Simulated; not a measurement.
# B2O3 (Cmc2_1): how G0W0 depends on its starting point

Aim: G0W0 for B2O3 (Cmc2_1) on several starting functionals, at one mesh, band count and screening cutoff.

Program: an electronic-structure code. Level of theory: G0W0 on several functionals, plane waves, PAW. Results are calculated unless marked as measured.

**1. The starting structure**

It takes space group Cmc2_1 (No. 36, orthorhombic). The conventional cell has a = 7.817 Å, b = 4.618 Å, c = 4.133 Å, α = 90.00°, β = 90.00°, γ = 90.00°. Nearest to B lie 4 O at 1.38 to 1.51 Å. Nearest to O lie 2 B at 1.38 Å. Nearest to O lie 3 B at 1.50 to 1.51 Å. Farther neighbours and most contacts between anions are not listed.

Structure file:

```cif
data_structure
_symmetry_space_group_name_H-M 'Cmc2_1'
_symmetry_Int_Tables_number 36
_cell_length_a 7.8173
_cell_length_b 4.6184
_cell_length_c 4.1334
_cell_angle_alpha 90.000
_cell_angle_beta 90.000
_cell_angle_gamma 90.000
_cell_volume 149.23
loop_
_atom_site_label
_atom_site_type_symbol
_atom_site_symmetry_multiplicity
_atom_site_Wyckoff_symbol
_atom_site_fract_x
_atom_site_fract_y
_atom_site_fract_z
_atom_site_occupancy
B1 B 8 b 0.16500 0.15944 0.56779 1
O1 O 4 a 0.50000 0.74512 0.50019 1
O2 O 8 b 0.79082 0.86970 0.41841 1
```

The cell and positions are those that the Materials Project relaxed with its own functionals (PBE, PBE+U or r2SCAN), kept fixed.

**2. G0W0 on LDA**

Now the one-shot GW correction: screening in the RPA, then the self-energy of the levels asked for. This step takes PAW set soft_1 files.

This step: G0W0 on LDA, plane waves, PAW; PAW set soft_1.

Input file input.yaml:

```yaml
crystal:
  lattice:
    - [3.9086529575, -2.3092248122, 0.0]
    - [3.9086529575, 2.3092248122, 0.0]
    - [0.0, 0.0, 4.1334285]
  atoms:
    - { symbol: B, position: [0.32444873, 0.00555993, 0.43220547] }
    - { symbol: B, position: [0.67555127, 0.99444007, 0.93220547] }
    - { symbol: B, position: [0.00555993, 0.32444873, 0.93220547] }
    - { symbol: B, position: [0.99444007, 0.67555127, 0.43220547] }
    - { symbol: O, position: [0.24511893, 0.75488107, 0.49981437] }
    - { symbol: O, position: [0.75488107, 0.24511893, 0.99981437] }
    - { symbol: O, position: [0.66052302, 0.92112219, 0.58158635] }
    - { symbol: O, position: [0.33947698, 0.07887781, 0.08158635] }
    - { symbol: O, position: [0.92112219, 0.66052302, 0.08158635] }
    - { symbol: O, position: [0.07887781, 0.33947698, 0.58158635] }
kpoints:
  mp_grid: { grid: [6, 6, 6] }
hamiltonian:
  xc: lda
  pseudopotentials: { kind: paw, paw: { folder: soft_1 }, xc_functional: pbe }
scf:
  occupations: { method: fixed }
gw:
  n_empty_bands: 190
  ecut_chi: 108
  qp_bands: [v3, c3]
  qp_kpoints: band_edges
  screening: { model: contour_deformation }
```

Launch:

```
> dft run input.yaml --threads 3 --pin off --max-ram 92160MiB --backend cuda --events-out ev --progress --plain --runs-dir out --devices 1 --max-vram 13GiB
```

Numbers of over 12 decimals in the logs are rounded to 6 here.

Log:

```text
GPUs: using 1 of 1 available (devices: 1).
Engine: dft, x86_64-unknown-linux-gnu
Pseudopotentials: kind: paw
Pseudopotential: B, paw, valence charge 3, recommended cutoff 420 eV (normal), soft_1/B.paw
Pseudopotential: O, paw, valence charge 6, recommended cutoff 420 eV (normal), soft_1/O.paw
Functional definition: SPW92
  exchange = slater_x
  correlation = pw_c
device memory: the entry about to start is reckoned to put 1.9 GiB on a device that reports 28.1 GiB free (of which the cap on the GPU budget leaves the run 13.0 GiB)
GPU FFT provider: cuFFT
GPU libraries: cuBLAS 13.8.2, cuFFT 12.4.0, cuSOLVER 12.3.4
Crystal: 10 atoms, lattice volume = 74.616 Å³
Basis set: ecut = 420 eV, 1459 PW (Γ)
Bands: 34, of which v1, the nominal top of the filled ones, is band 24 counted from 1 (23 counted from 0)
Symmetry: 4 space group operations
Space group: Cmc21 (ITA 36), of the structure as read, at distance tolerance 4.2e-5 Å
k-points: 52 of 216 (time reversal used)
Non-local potential: B, projectors of the file, l = 0: 2, l = 1: 2, l = 2: 1
Non-local potential: O, projectors of the file, l = 0: 2, l = 1: 2, l = 2: 1
PAW form: soft (Blöchl's): semilocal exchange-correlation on the pseudo side does not see the compensation charge
PAW frozen core: B, regenerated for the run's functional, and the local potential with it (the file was generated under x = pbe(κ = 0.804, μ = 0.219515), c = pbe(β = 0.066725))
PAW frozen core: O, regenerated for the run's functional, and the local potential with it (the file was generated under x = pbe(κ = 0.804, μ = 0.219515), c = pbe(β = 0.066725))
PAW one-centre angular grid: B, 110 points (default); XC on 64 Gauss nodes
PAW one-centre angular grid: O, 110 points (default); XC on 64 Gauss nodes
Initial density: superposition of atomic densities (chi_scale 0.1, normalization cell, long waves kept (reshape's long-wave potential 0.03 eV rms))
Initial wavefunctions: pseudopotential atomic-orbital guess
GPU buffer pool allocated for 30720 grid points (all kernels)
GPU transforms: local potential and band sums: pruned to the plane-wave sphere, on 32×32×27
Functional: x = slater, c = lda
SCF iter   1: F=—  HF=-3943.493559 eV  |F-HF|=—  |Δ(HF+E_count)|=         —  Δρ=1.30e-1  dr2=9.48e0  ethr=3.10e-3  ⟨swp⟩=5.1  Hψ=6712  notcnv=0  defer=376
preconditioner: auto → Resta (q_TF=auto, 2.535 Å⁻¹)  ε∞=3.2  [insulator: Δε(μ)=9.662 eV  Ē_g=20.026 eV  n_scr=20 (ndim 8)  ℏωp=29.8 eV  f_vac=0.007  ε∞_Penn≈3.2]
SCF iter   2: F=—  HF=-3940.848971 eV  |F-HF|=—  |Δ(HF+E_count)|=    2.64e0  Δρ=4.76e-2  dr2=9.08e-1  ethr=3.10e-3  ⟨swp⟩=2.3  Hψ=3819  notcnv=0  defer=376
SCF iter   3: F=—  HF=-3940.616231 eV  |F-HF|=—  |Δ(HF+E_count)|=   2.33e-1  Δρ=2.04e-2  dr2=2.00e-1  ethr=1.89e-3  ⟨swp⟩=2.0  Hψ=2286  notcnv=0  defer=410
SCF iter   4: F=—  HF=-3940.559469 eV  |F-HF|=—  |Δ(HF+E_count)|=   5.68e-2  Δρ=2.81e-3  dr2=3.02e-3  ethr=4.18e-4  ⟨swp⟩=2.7  Hψ=2869  notcnv=0  defer=413
SCF iter   5: F=—  HF=-3940.559813 eV  |F-HF|=—  |Δ(HF+E_count)|=   3.44e-4  Δρ=1.23e-3  dr2=5.95e-4  ethr=6.29e-6  ⟨swp⟩=2.2  Hψ=3119  notcnv=0  defer=416
SCF iter   6: F=—  HF=-3940.559856 eV  |F-HF|=—  |Δ(HF+E_count)|=   4.29e-5  Δρ=1.77e-4  dr2=2.06e-5  ethr=1.24e-6  ⟨swp⟩=2.1  Hψ=2573  notcnv=0  defer=414
SCF iter   7: F=—  HF=-3940.559864 eV  |F-HF|=—  |Δ(HF+E_count)|=   7.90e-6  Δρ=2.88e-5  dr2=6.65e-7  ethr=4.29e-8  ⟨swp⟩=2.5  Hψ=2845  notcnv=0  defer=258
SCF iter   8: F=-3940.559864 eV  HF=-3940.559864 eV  |F-HF|=1.70e-9  |Δ(HF+E_count)|=   3.36e-7  Δρ=5.52e-6  dr2=2.04e-8  ethr=2.08e-10  ⟨swp⟩=10.6  Hψ=7135  notcnv=0
SCF 1 converged in 8 iterations: F = -3940.559864 eV  dr2 = 2.04e-8
  greatest PAW one-centre occupation: 0.855 electrons in one spin orbital (limit 2), on the O atom at site 5 (counted from 0), in its partial waves of l = 0
device memory: the entry about to start is reckoned to put 2.0 GiB (of the 2.2 GiB reckoned in all, the device holds 0.2 GiB already) on a device that reports 28.2 GiB free (of which the cap on the GPU budget leaves the run 12.8 GiB)
NSCF: frozen V_eff on 52 k-points, pencils in batches of 32, up to order 136
the band table was solved once the SCF had ended and its energy, with any forces and stress, was formed, with the checks that follow a solve (7274 applications of the Hamiltonian). They found nothing against the state; the energy, forces and stress were not computed again (output.eigenvalues in the input reference)
device memory: the entry about to start is reckoned to put 4.6 GiB on a device that reports 28.1 GiB free (of which the cap on the GPU budget leaves the run 13.0 GiB)
NSCF: frozen V_eff on 52 k-points
G₀W₀ screening: q 1/52
[... further progress lines ...]
device memory: the entry about to start is reckoned to put 0.4 GiB on a device that reports 36.6 GiB free (of which the cap on the GPU budget leaves the run 13.0 GiB)
NSCF: frozen V_eff on 1 k-points
device memory: the entry about to start is reckoned to put 0.4 GiB on a device that reports 36.6 GiB free (of which the cap on the GPU budget leaves the run 13.0 GiB)
NSCF: frozen V_eff on 1 k-points
SCF converged after 8 iterations
Free energy (F): -3940.559864 eV
Harris-Foulkes:  -3940.559864 eV  (|F-HF|=1.70e-9)
Internal energy: -3940.559864 eV  (E = F + TS)
E sigma→0 (E₀):  -3940.559864 eV
Fermi energy:    5.576139 eV
--- Per-component energies (eV) ---
  E_band       = -121.886817
  E_kinetic    = 1219.435573
  E_local      = -2405.197335  (includes V_loc(G=0)·N_el)
  E_nonlocal   = 363.162775
  E_hartree    = 841.541277
  E_xc         = -550.738677
  E_vxc        = -694.503096  (∫ρ·V_xc dr)
  E_paw        = -1206.389635  (= ΣΔE_a)
  E_vpaw       = -287.873285  (= ΣTr[D̂ρ^β])
  E_aug_tail   = 0.005058  (compensation charges beyond the density's cutoff)
  E_ewald      = -2203.143767
  E_core_change = 0.764866  (= ΣΔE_core)
  E_smearing   = -0.000000  (= −TS)
  E_closure    = -0.000000  (closes the sum)
  Σ components = -3940.559864   (vs F -3940.559864, Δ=0.00e0)
--- Band table (eV; the first three rows and the last of 52) ---
  k-point 0: bands = [... 20 lower, 4.1366, 4.9244, 5.2559, 5.2843, 13.9641, 14.5255, 15.0457, 15.8887, ... 6 higher]
  k-point 1: bands = [... 20 lower, 4.4982, 4.5963, 5.2742, 5.3707, 14.4204, 14.7654, 15.2256, 15.7335, ... 6 higher]
  k-point 2: bands = [... 20 lower, 4.5565, 4.8273, 5.3336, 5.5375, 14.8512, 14.8831, 15.3682, 15.4247, ... 6 higher]
  k-point 51: bands = [... 20 lower, 4.2808, 4.2808, 5.0317, 5.0317, 14.7992, 14.7992, 15.0182, 15.0182, ... 6 higher]
--- G₀W₀: contour deformation, 5 samples at zero and on the imaginary axis and 2 off it, 216 q-points, 190 empty bands' worth ---
  eigenvalues of the whole cell's RPA ε∞ on this k-mesh (on a slab, of 1 + 4πα/V) = 2.9095, 2.9536, 3.0562; static W/v taken at q = 0 is 0.336391
  gw.qp_kpoints: band_edges: 52 of 52 stored k-points solved, in 1 pass; an edge of the gap read off the rows below is read off those points alone
    ik  band        ε_KS         Σx   Σc(E_QP)       V_xc       Z   E_QP_lin       E_QP  E_QP is
     0    22      4.9244   -26.8572     4.4253   -21.2620  0.8170     3.7461     3.7546  root
     0    23      5.2559   -26.9106     4.6590   -20.9571  0.8144     3.9504     3.9614  root
     0    24      5.2843   -26.9715     4.4284   -21.3423  0.8146     4.0743     4.0836  root
     0    25     13.9641    -8.5874    -4.1989   -14.2730  0.8632    15.4606    15.4508  root
     0    26     14.5255    -7.4730    -4.6663   -14.1705  0.8548    16.5771    16.5568  root
     0    27     15.0457    -7.0227    -4.7362   -13.6961  0.8572    17.0015    16.9828  root
     1    22      4.5963   -26.0074     4.3923   -20.3370  0.8151     3.3072     3.3182  root
     1    23      5.2742   -26.9725     4.4626   -21.2903  0.8143     4.0449     4.0546  root
     1    24      5.3707   -27.1921     4.7003   -21.2165  0.8142     4.0848     4.0954  root
     1    25     14.4204    -8.8079    -4.1924   -14.5490  0.8611    15.9800    15.9691  root
     1    26     14.7654    -7.5401    -4.6986   -14.2680  0.8543    16.8153    16.7947  root
     1    27     15.2256    -7.5678    -4.8669   -14.4430  0.8529    17.2548    17.2339  root
     2    22      4.8273   -26.9500     4.5118   -21.2328  0.8158     3.6125     3.6218  root
     2    23      5.3336   -27.1559     4.6006   -21.3008  0.8137     4.0688     4.0791  root
     2    24      5.5375   -27.4962     4.6976   -21.5680  0.8142     4.2973     4.3070  root
     2    25     14.8512    -8.9224    -4.9837   -15.9602  0.8493    16.9271    16.9053  root
     2    26     14.8831    -8.7433    -4.9987   -15.7893  0.8489    16.9524    16.9305  root
     2    27     15.3682    -7.7810    -4.8071   -14.6239  0.8527    17.4256    17.4040  root
     3    22      4.7384   -26.5527     4.4545   -20.8543  0.8153     3.4843     3.4945  root
     3    23      5.5294   -27.5223     4.6779   -21.6221  0.8141     4.2975     4.3070  root
     3    24      5.5294   -27.5223     4.6779   -21.6221  0.8141     4.2975     4.3070  root
     3    25     14.4113    -8.8095    -4.9169   -15.7070  0.8515    16.4114    16.3918  root
     3    26     14.4113    -8.8095    -4.9169   -15.7070  0.8515    16.4114    16.3918  root
     3    27     16.0393    -9.4591    -4.9526   -16.4820  0.8457    18.1332    18.1096  root
[...]
50    26     14.7836    -8.7686    -4.9133   -15.8015  0.8504    16.9260    16.9032  root
    50    27     15.3018    -8.9301    -4.8151   -15.7852  0.8497    17.3633    17.3418  root
    51    22      4.2808   -27.2825     4.8143   -21.2106  0.8153     3.0132     3.0232  root
    51    23      5.0317   -26.7264     4.5835   -20.8554  0.8127     3.7329     3.7441  root
    51    24      5.0317   -26.7264     4.5835   -20.8554  0.8127     3.7329     3.7441  root
    51    25     14.7992    -8.7629    -4.8356   -15.7171  0.8511    16.9404    16.9178  root
    51    26     14.7992    -8.7629    -4.8356   -15.7171  0.8511    16.9404    16.9178  root
    51    27     15.0182    -9.2997    -4.7885   -16.1318  0.8487    17.0832    17.0618  root
```

The job ended after 91 s (1 × NVIDIA H100 80GB HBM3 (shared by 6 runs) with 3 threads of AMD EPYC 7R13 (Zen 3), shared host; peak memory 1.7 GiB).

Numbers from this step:

| Quantity | Value |
| --- | --- |
| bands summed | 214 |
| RPA ε∞ on this mesh (eigenvalues) | 2.910, 2.954, 3.056 |
| plane waves in the screening matrix | 191 |
| q-points in the mesh | 216 |
| G0W0 gap on the mesh | 11.09 eV |
| k of the valence top | 0.1667, -0.1667, 0.3333 |
| k of the conduction bottom | 0, 0, 0 |
| starting gap on the mesh | 8.388 eV |
| Z at the valence top | 0.8142 |
| Z at the conduction bottom | 0.8632 |
| least direct G0W0 gap on the computed points | 11.37 eV |

The gap on the mesh goes from 8.39 eV to 11.09 eV, a correction of +2.70 eV. Between the two edge states, bare exchange in place of the xc potential would open the gap by 11.53 eV, and correlation takes back 8.83 eV.

(Part 1 of 2 ends here.)

[Paths, hosts, dates, memory and timing lines, banners, echoed tables and standing remarks are left out of the program output.]

[Logs are printed without paths, hosts, clocks, repeated set-up lines and the standing remarks that a program may print on its own settings, such as how far it seeks lower states.]

[Runs of the session that timed out or met a known fault of the program may be left out.]

[Cells called generated may have been cut or substituted from an entry of the Crystallography Open Database or the Materials Project.]

[Hosts, paths, dates, database ids (printed as entryN), source tags and the programs' standing remarks are cut or masked in the printed files.]
